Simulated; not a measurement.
# The substitutional impurity Lu_Li in LiCl (Fm-3m) at charge +1, part 3 of 3

Aim: the structure, spin and electronic states of Lu_Li in LiCl (Fm-3m) with charge +1. The model is a cell of 32 host atoms with 1 Li taken out and 1 Lu put in.

Plane-wave PAW DFT, LDA; relaxation and single points of a defect supercell at fixed charge in a uniform background.

So far. Step 2 (Relaxation, LDA): After 100 cycles the residual stands at 0.11, against 0.040 at cycle 51 and a least value of 0.038. The cap of 100 cycles in the input ended the loop.

### Step 4. Single point

Level of this step: plane-wave PAW DFT, LDA; single point of a charged defect supercell on the structure relaxed with LDA; PAW set soft_1.

Defect states can disperse in a cell of this size, so the energy is taken again at a 2×2×2 shifted mesh, on the relaxed structure. This run also reports how far each state near the gap is spread, and the spin density at the nuclei.

The sampling is now a 2×2×2 shifted mesh.

File qp1_M1.point/input.yaml:

```yaml
crystal:
  checkpoint: "../qp1_M1.relax_smeared.run"
  host: checkpoint
total_charge: 1
basis:
  ecutwfc: 420
  xc_grid: 2
hamiltonian:
  xc: lda
  pseudopotentials: { kind: paw, paw: { folder: soft_1 }, xc_functional: pbe }
kpoints:
  mp_grid: { grid: [2, 2, 2], shift: [0.5, 0.5, 0.5] }
magnetization:
  spin_polarized: true
  initial_magnetization: 1
  spin_locking: { lock_magnetization: hard }
scf:
  occupations: { method: fermi_dirac, width: 0.01 }
  max_iter: 100
output:
  forces: true
  eigenvalues: true
  charged_corrections:
    epsilon: 3.15
    static_epsilon: 9.35
    defect_position: [0.25, 0.5, 0.25]
  eigenstates: { localisation: true }
  populations: true
  efg: {}
  band_densities: [{ bands: [v1, v1] }, { bands: [c1, c1] }]
  write_density: true
  write_potential: true
  volumetric_format: npy
checkpoint:
  write: "../qp1_M1.point.run"
  compress: false
  write_wavefunctions: false
  write_every: 100000
```

Run with:

```bash
dft run input.yaml --threads 4 --pin off --max-ram 15073MiB --backend cpu --events-out ev --progress --plain --runs-dir out
```

Numbers of over 12 decimals in the logs are rounded to 6 here.

What it wrote:

```text
[...]
crystal.checkpoint: the structure is that of <dir>, a `relax` run, at its step 4: its result, under lda at a charge of 1 e; 32 atoms read, 1 with a starting moment; this run starts in the magnetic order that was found there; [...]
Lu: projections on atomic orbitals take those of the free atom [Kr 4d10] 4f14 5s2 5p6 5d1 6s2, of charge +0.00 (hamiltonian.pseudopotentials.projection_atoms); the dataset's partial waves leave at most 4.6e-5 of an orbital's norm unspanned inside its sphere
Lu: output.efg is read without spin–orbit coupling, which moves field gradients at and beside such atoms by some per cent and up to a factor of two; PAW files take it under magnetization.noncollinear and magnetization.spin_orbit
[...]
Crystal: 32 atoms, lattice volume = 489.340 Å³
Basis set: ecut = 420 eV, 9597 PW (Γ), exchange–correlation on 120×120×120 points (8 copies of the dense FFT grid, shifted against one another)
Bands: 123, of which v1, the nominal top of the filled ones, is band 91 counted from 1 (90 counted from 0)
Symmetry: 1 space group operations
[...]
k-points: 4 of 8 (time reversal used)
[...]
Starting moments: Σ|m| = 1 μB on 1 of 32 sites
[...]
SCF iter   1: F=—  HF=-34318.319410 eV  |F-HF|=—  |Δ(HF+E_count)|=         —  Δρ=6.57e-2 (↑6.57e-2 ↓5.76e-2)  dr2=1.95e2  dr2_m=2.17e-1  M=1.000 μB ∫|m|=2.355 μB  β_m=0.30  ethr=3.10e-3  ⟨swp⟩=8.9  Hψ=5250  notcnv=0  defer=132
[...]
SCF iter  13: F=-34287.958747 eV  HF=-34287.958747 eV  |F-HF|=2.46e-8  |Δ(HF+E_count)|=   4.06e-9  Δρ=7.84e-7 (↑7.84e-7 ↓6.40e-7)  dr2=6.45e-9  dr2_m=1.70e-10  M=1.000 μB ∫|m|=1.037 μB  ethr=5.91e-12  ⟨swp⟩=22.2  Hψ=10131  notcnv=0
SCF 1 converged in 13 iterations: F = -34287.958747 eV  dr2 = 6.45e-9
[...]
SCF converged after 13 iterations
[...]
Magnetization: 1.0000 μB (91.0000 up, 90.0000 down)
Absolute magnetization: 1.0454 μB (∫|ρ↑−ρ↓|, with the PAW one-centre terms)
[...]
Per-site moments (μB) at R_I (Å): [(0.000845994, 0.997755), (0.000832504, 0.997455), (0.000831336, 0.996887), [... 29 left out ...]
Free energy (F): -34287.958747 eV
[...]
Internal energy: -34287.948757 eV  (E = F + TS)
E sigma→0 (E₀):  -34287.953752 eV
Entropy (-TS):   -0.009991 eV (-0.312 meV/atom)
Fermi energy:    8.784703 (↑ 8.784703, ↓ 6.051702) eV
[...]
--- Forces (eV/Å), atoms counted from 1 ---
  atom   1  Li     0.01067489     0.00207436     0.01061792
  atom   2  Li     0.01186964     0.01071166     0.00252740
  [... 4 atoms left out ...]
  atom   7  Lu    -0.00028696     0.00018004     0.00003871
  [... 2 atoms left out ...]
  atom  10  Li     0.01350229    -0.01239157    -0.00044048
  atom  11  Li     0.01411945    -0.00123050    -0.01331511
  [... 4 atoms left out ...]
  atom  16  Li    -0.00163778    -0.01210160    -0.01195594
  [... 1 atom left out ...]
  atom  18  Cl    -0.00639892    -0.00673357     0.01265533
  atom  19  Cl    -0.00206334     0.01108351    -0.00708036
  [... 2 atoms left out ...]
  atom  22  Cl     0.01368454    -0.00243864    -0.00624319
  [... 1 atom left out ...]
  atom  24  Cl    -0.01395657     0.00187713     0.00640763
  [... 2 atoms left out ...]
  atom  27  Cl     0.00233536    -0.01119682     0.00701681
  atom  28  Cl     0.00583753     0.00693185    -0.01159111
  [... 4 atoms left out ...]
  max |Σ_I F_I| component: 6.83e-8 eV/Å
--- PAW observables at the nuclei: V_zz in 10²¹ V/m², potentials from the cell's mean, atoms counted from 1 ---
  [... 12 lines on atoms farther from the defect left out ...]
  atom   7  Lu V_zz =    -0.223938   η = 0.4900   by run symmetry: allowed
            electrostatic potential = -13866.224548 V   contact ρ = 7953687.681130 e/Å³   contact ρ_s (e/Å³): all electrons -2.206070, valence -1.962007
  [... 4 lines on atoms farther from the defect left out ...]
  atom  10  Li V_zz =    -0.021399   η = 0.9122   by run symmetry: allowed
[...]
atom  11  Li V_zz =    -0.021398   η = 0.9206   by run symmetry: allowed
[...]
atom  16  Li V_zz =    -0.021703   η = 0.8798   by run symmetry: allowed
[...]
atom  18  Cl V_zz =    +2.138110   η = 0.0153   by run symmetry: allowed
[...]
atom  19  Cl V_zz =    +2.134268   η = 0.0189   by run symmetry: allowed
[...]
atom  22  Cl V_zz =    +2.146607   η = 0.0166   by run symmetry: allowed
[...]
atom  24  Cl V_zz =    +2.146927   η = 0.0184   by run symmetry: allowed
[...]
atom  27  Cl V_zz =    +2.133342   η = 0.0199   by run symmetry: allowed
[...]
atom  28  Cl V_zz =    +2.139309   η = 0.0143   by run symmetry: allowed
[...]
--- Charged-cell corrections in eV (Makov–Payne, q = +1.000 e, ε = 3.150 of the electrons, 9.350 with the ions) ---
[...]
E_corr1          = +0.837801  (monopole, q²α_M/2εL)
  F Makov-Payne    = n/a  (the rows are of the electrons' constant alone; dft place-levels tells what screens the charge)
[...]
--- Band table (eV; the first three rows and the last of 8) ---
[...]
[... further k-points left out ...]
--- Löwdin populations: 32 sites ---
  site symbol       q [e]    m [muB]
     0     Li      2.3251     0.0031
     1     Li      2.3252     0.0031
  [... 4 atoms left out ...]
     6     Lu     24.8037     0.7887
  [... 2 atoms left out ...]
     9     Li      2.3253     0.0032
    10     Li      2.3255     0.0033
  [... 4 atoms left out ...]
    15     Li      2.3250     0.0030
  [... 1 atom left out ...]
    17     Cl      7.3849     0.0082
    18     Cl      7.3848     0.0082
  [... 2 atoms left out ...]
    21     Cl      7.3852     0.0083
  [... 1 atom left out ...]
    23     Cl      7.3851     0.0083
  [... 2 atoms left out ...]
    26     Cl      7.3848     0.0082
    27     Cl      7.3849     0.0082
  [... 4 atoms left out ...]
  spilling = 0.006533 (of n_electrons = 181.000000)
--- Band densities, each state counted as filled ---
  window                                       electrons  max residual (eV)  cut levels
  bands: [v1, v1]                    1.000000 + 1.000000             4.2e-4           0
  bands: [c1, c1]                    1.000000 + 1.000000             4.2e-4           1
```

It took 14 s on 4 threads of AMD EPYC 9R45, shared host; peak memory 1.6 GiB; 50 s of CPU time.

Under LDA at a 2×2×2 shifted mesh the largest force component on this structure is 0.01 eV/Å.

States next to the filling edge at the first k-point, on the run's own zero (eigenstates.tsv). The participation number counts the atoms that a state is spread over, of 32; bands count from 0.

```tsv
spin	band	energy (eV)	occupation	participation	largest share on	share
down	84	2.951	1.00	13.3	Cl29	0.18
down	85	2.953	1.00	13.8	Cl21	0.13
down	86	2.954	1.00	13.3	Cl23	0.18
down	87	3.029	1.00	14.6	Cl31	0.10
down	88	3.030	1.00	14.6	Cl32	0.09
down	89	3.030	1.00	14.6	Cl30	0.10
down	90	9.073	0.00	3.9	Lu7	0.48
down	91	9.075	0.00	4.0	Lu7	0.48
down	92	9.081	0.00	4.0	Lu7	0.48
down	93	10.056	0.00	25.0	Lu7	0.10
down	94	10.526	0.00	27.9	Cl29	0.07
up	87	3.023	1.00	14.4	Cl31	0.10
up	88	3.024	1.00	14.5	Cl32	0.09
up	89	3.025	1.00	14.4	Cl30	0.10
up	90	8.774	0.74	3.6	Lu7	0.51
up	91	8.776	0.71	3.6	Lu7	0.51
up	92	8.777	0.69	3.6	Lu7	0.51
up	93	9.958	0.00	23.1	Lu7	0.11
up	94	10.491	0.00	28.2	Cl29	0.07
up	95	10.496	0.00	27.5	Li4	0.06
up	96	10.498	0.00	27.9	Cl23	0.06
up	97	10.756	0.00	13.7	Lu7	0.21
```

Löwdin populations of the atoms near the centre, and their excess over far atoms of the same element, which can also hold differences between inequivalent host sites (the log counts sites from 0):

```tsv
atom	distance from the centre (Å)	electrons	excess
Lu7	0.03	24.804	-
Cl22	2.54	7.385	-0.196
Cl28	2.55	7.385	-0.196
Cl27	2.56	7.385	-0.196
Cl19	2.57	7.385	-0.196
Cl18	2.58	7.385	-0.196
Cl24	2.59	7.385	-0.196
Li11	3.58	2.325	-0.002
```

The largest moments in the atoms' spheres: Lu7 0.31, Cl24 0.01, Cl22 0.01, Cl18 0.01, Cl28 0.01, Cl19 0.01 μB.

Contact couplings A = (2/3) μ0 ge μB gN μN ρs / (2S h), for each element's most abundant magnetic isotope:

```tsv
atom	isotope	distance from the centre (Å)	contact spin density (e/Å³)	A (MHz)
Lu7	175Lu	0.03	-2.21	-166.8
Cl32	35Cl	5.53	0.117	7.6
Cl30	35Cl	5.54	0.117	7.6
Cl26	35Cl	5.52	0.116	7.5
Cl20	35Cl	5.53	0.115	7.5
Cl17	35Cl	5.53	0.115	7.5
Cl25	35Cl	5.53	0.115	7.4
Cl22	35Cl	2.54	-0.0759	-4.9
Cl24	35Cl	2.59	-0.0759	-4.9
Cl28	35Cl	2.55	-0.0755	-4.9
```

Spin density in the ac plane at fractional y = 0.500, through the centre, with atoms of Li and Lu and Cl within 0.45 Å of it.

Ten even steps from '0' (-0.004 e/Å³) to '9' (0.082 e/Å³), each cell a mean:
```
100000000000000000000110
100000000000000000000001
100000000000000000000001
000000000000000000000000
000000000000000000000000
000000000000000000000000
000000000000000000000000
000000000000000000000000
000000000000000000000000
000000000001100000000000
000000000001100000000000
000001111000011000000000
000011221000001000000000
000112332000000000000000
001135751000000000000000
012359941221100000000000
113587525531100000000000
124895569631100000000000
125753578521000000000000
123216985211000000000000
111137753110000000000000
000134421100000000000000
000122211000000000000000
000111110000000000000111
```
Columns run along a (8.6 Å), rows up along c (8.6 Å). Atoms in or near the plane, at fractional coordinates: Li at (0.99, 0.51), Lu at (0.25, 0.25), Li at (0.50, 0.00), Li at (0.75, 0.75), Cl at (0.99, 0.99), Cl at (0.25, 0.75), Cl at (0.51, 0.51), Cl at (0.75, 0.25).

Valence density in the ac plane at fractional y = 0.500, through the centre, with atoms of Li and Lu and Cl within 0.45 Å of it. It is the smooth field of the valence electrons, not physical close to the nuclei.

Values in e/Å³, 13 rows by 16 columns, each cell a mean:
```
 1  1  0  0  0  0  0  2  2  0  0  0  0  0  1  1
 0  0  0  0  1  1  0  0  0  0  0  0  0  0  0  1
 0  0  0  1  1  1  0  0  0  0  0  1  3  0  0  0
 0  0  1  1  1  1  0  0  0  0  0  3  3  0  0  0
 0  0  0  1  1  0  0  0  0  0  0  0  0  0  0  0
 2  0  0  0  0  0  0  1  1  1  0  0  0  0  0  1
 3  0  0  0  0  0  1  2  1  1  0  0  0  0  0  4
 0  0  0  0  0  0  1  1  1  0  0  0  0  0  0  0
 0  0  0  2  6  2  0  0  0  0  0  1  1  1  0  0
 0  0  1 19 28  5  0  0  0  0  1  1  1  1  0  0
 0  0  1  8  6  1  0  0  0  0  1  1  1  0  0  0
 1  1  0  0  0  0  0  0  0  0  0  0  0  0  0  0
 1  1  0  0  0  0  0  1  4  0  0  0  0  0  1  1
```
Columns run along a (8.6 Å), rows up along c (8.6 Å). Atoms in or near the plane, at fractional coordinates: Li at (0.99, 0.51), Lu at (0.25, 0.25), Li at (0.50, 0.00), Li at (0.75, 0.75), Cl at (0.99, 0.99), Cl at (0.25, 0.75), Cl at (0.51, 0.51), Cl at (0.75, 0.25).

Electrostatic potential energy in the ac plane at fractional y = 0.500, through the centre, with atoms of Li and Lu and Cl within 0.45 Å of it. With pseudopotentials it is smooth inside the atoms' cores, unlike the true potential.

Ten even steps from '_' (-38 eV) to '@' (10 eV), each cell a mean:
```
__::##@@@@@@@@@@@@@@**::..++%%@@@@@@@@@@@@**..__
::**@@@@@@@@@@@@@@@@##++**%%@@@@@@@@@@@@@@**::..
%%@@@@@@@@@@@@%%@@@@%%%%%%@@@@@@@@@@@@@@@@%%##**
@@@@@@@@@@##====##@@@@@@@@@@@@@@@@%%####%%@@@@@@
@@@@@@@@**..__..++@@@@@@@@@@@@@@%%++--++%%@@@@@@
@@@@@@%%::______++@@@@@@@@@@@@@@**::__==%%@@@@@@
@@@@@@##::____::##@@@@@@@@@@@@%%**::::**%%@@@@@@
@@@@@@%%==::--**@@@@@@@@@@@@@@%%##**##%%@@@@@@@@
@@@@@@@@%%##%%@@@@@@@@@@%%%%%%@@%%%%@@@@@@@@@@@@
####%%@@@@@@@@@@@@@@@@**----**%%@@@@@@@@@@@@@@%%
::++%%@@@@@@@@@@@@@@**..____--%%@@@@@@@@@@@@##==
..++%%@@@@@@@@@@@@%%--______==@@@@@@@@@@@@%%++..
--##@@@@@@@@@@@@@@%%::____::##@@@@@@@@@@@@%%++::
##@@@@@@@@@@@@%%%%%%++----##@@@@@@@@@@@@@@%%##**
@@@@@@@@@@%%######%%%%%%%%@@@@@@@@@@@@%%@@@@@@@@
@@@@@@%%##==::::==##%%@@@@@@@@@@@@**====##@@@@@@
@@@@@@##--______::##@@@@@@@@@@@@**..__..++@@@@@@
@@@@%%**________::##@@@@@@@@@@%%::______++@@@@@@
@@@@%%==________++%%@@@@@@@@@@##::____::##@@@@@@
@@@@%%++..__..==##@@@@@@@@@@@@##==::--##@@@@@@@@
@@%%%%##++++**%%@@@@@@@@@@@@@@@@%%##%%@@@@@@@@@@
++++##%%%%%%%%@@@@@@@@%%%%%%%%@@@@@@@@@@@@@@@@##
__..**%%@@@@@@@@@@@@%%**==++##@@@@@@@@@@@@@@**::
__..**@@@@@@@@@@@@@@##--__--##@@@@@@@@@@@@##::__
```
Columns run along a (8.6 Å; values clipped at the 3rd and 97th percentile), rows up along c (8.6 Å). Atoms in or near the plane, at fractional coordinates: Li at (0.99, 0.51), Lu at (0.25, 0.25), Li at (0.50, 0.00), Li at (0.75, 0.75), Cl at (0.99, 0.99), Cl at (0.25, 0.75), Cl at (0.51, 0.51), Cl at (0.75, 0.25).

### Step 5. A series in k-mesh

File qp1_M1.s0/input.yaml:

```yaml
crystal:
  checkpoint: "../qp1_M1.relax_smeared.run"
  host: checkpoint
total_charge: 1
basis:
  ecutwfc: 420
  xc_grid: 2
hamiltonian:
  xc: lda
  pseudopotentials: { kind: paw, paw: { folder: soft_1 }, xc_functional: pbe }
kpoints:
  mp_grid: { grid: [1, 1, 1] }
magnetization:
  spin_polarized: true
  initial_magnetization: 1
  spin_locking: { lock_magnetization: hard }
scf:
  occupations: { method: fermi_dirac, width: 0.01 }
  max_iter: 100
output:
  forces: true
  eigenvalues: true
  charged_corrections:
    epsilon: 3.15
    static_epsilon: 9.35
    defect_position: [0.25, 0.5, 0.25]
checkpoint:
  write: "../qp1_M1.s0.run"
  compress: false
  write_wavefunctions: false
  write_every: 100000
```

Single points on the same structure, on AMD EPYC 9R45, shared host:

```tsv
setting	threads	energy less the last (eV)	largest force (eV/Å)	SCF cycles	time	peak memory (GiB)
1x1x1 Gamma	4	0.2009	0.002	17	2.6 s	0.76
1x1x1 quarter point	4	0.0872	0.029	13	3.9 s	0.99
1x1x1 zone corner	4	0.2684	0.030	14	2.5 s	0.91
2x2x2 Gamma	4	-0.0261	0.017	12	9.2 s	1.9
3x3x3 Gamma	4	0.0000	0.015	18	40 s	2.2
```

From the caveats of place-levels on the LDA run of this state at a 2×2×2 shifted mesh, each cut to its opening words:

- charge +1 (1 μB): it parts from the run at its places by a charge that spreads by about 1.2 Å along one vector (1.2 Å or more is wide), by the spins about the atoms, where the [...]
- charge +1 (1 μB): its alignment with the host at atomic sites is doubtful: the mean over the far sites moves by +0.1319 eV from their farther parts to their nearer, more than [...]
- charge +1 (1 μB): it set out from the moments of a save, which an earlier run chose

### Step 6. What came out

```
charge                                                                 : +1
total moment                                                           : 1.00 μB, locked in the input
energy gained in the first finished relaxation of this state as set up : 0.61 eV, from the randomly displaced start
largest displacement from the ideal sites                              : 0.10 Å
neighbours of Lu7                                                      : Cl 2.57, Cl 2.57, Cl 2.57, Cl 2.57, Cl 2.57, Cl 2.57 Å
correction by place-levels, image charge and alignment (LDA)           : 1.10 eV
move of Lu7 off its site                                               : 0.00 Å
states at the filling edge                                             : filled in part
```

At charge +1 the cell relaxes by 0.61 eV from its start (a figure that depends in part on that start) in its first finished relaxation; after the last one (LDA) atoms stand up to 0.10 Å from the ideal sites. place-levels (LDA) holds charge +1 at 1 μB, and puts (+2/+1) at 4.51 eV and (+1/0) at 5.52 eV above the valence top, with a gap of 6.48 eV. The energy fell by 0.614 eV from the randomly displaced start; against the sites as typed, Li8 ends farthest off, by 0.10 Å, once the mean shift is taken out. Against a neutral run at the same places, place-levels reads the difference in charge as narrow (1.22 Å where it is widest against the cell, wide from 1.22 Å); the carrier so read can be that of either run. Under LDA at a 2×2×2 shifted mesh, some levels at the filling edge are filled in part, under a smearing of 0.01 eV. Fixed occupations did not converge here, and a width of 0.01 eV did. Limits: the images are only 8.6 Å apart; LDA makes the gap too small and tends to spread out bound carriers; spin–orbit coupling, which can matter with heavy atoms, is left out.

[Logs are printed without paths, hosts, clocks, repeated set-up lines and the standing remarks that a program may print on its own settings, such as how far it seeks lower states.]

[Hosts, paths, dates, database ids (printed as entryN), source tags and the programs' standing remarks are cut or masked in the printed files.]

[A defect's name tells the site on which it was built; relaxed atoms can leave that site.]

[For some hosts the program warned that the k-mesh of the response run may be too coarse for force constants and the static dielectric constant; such warnings are not shown here.]
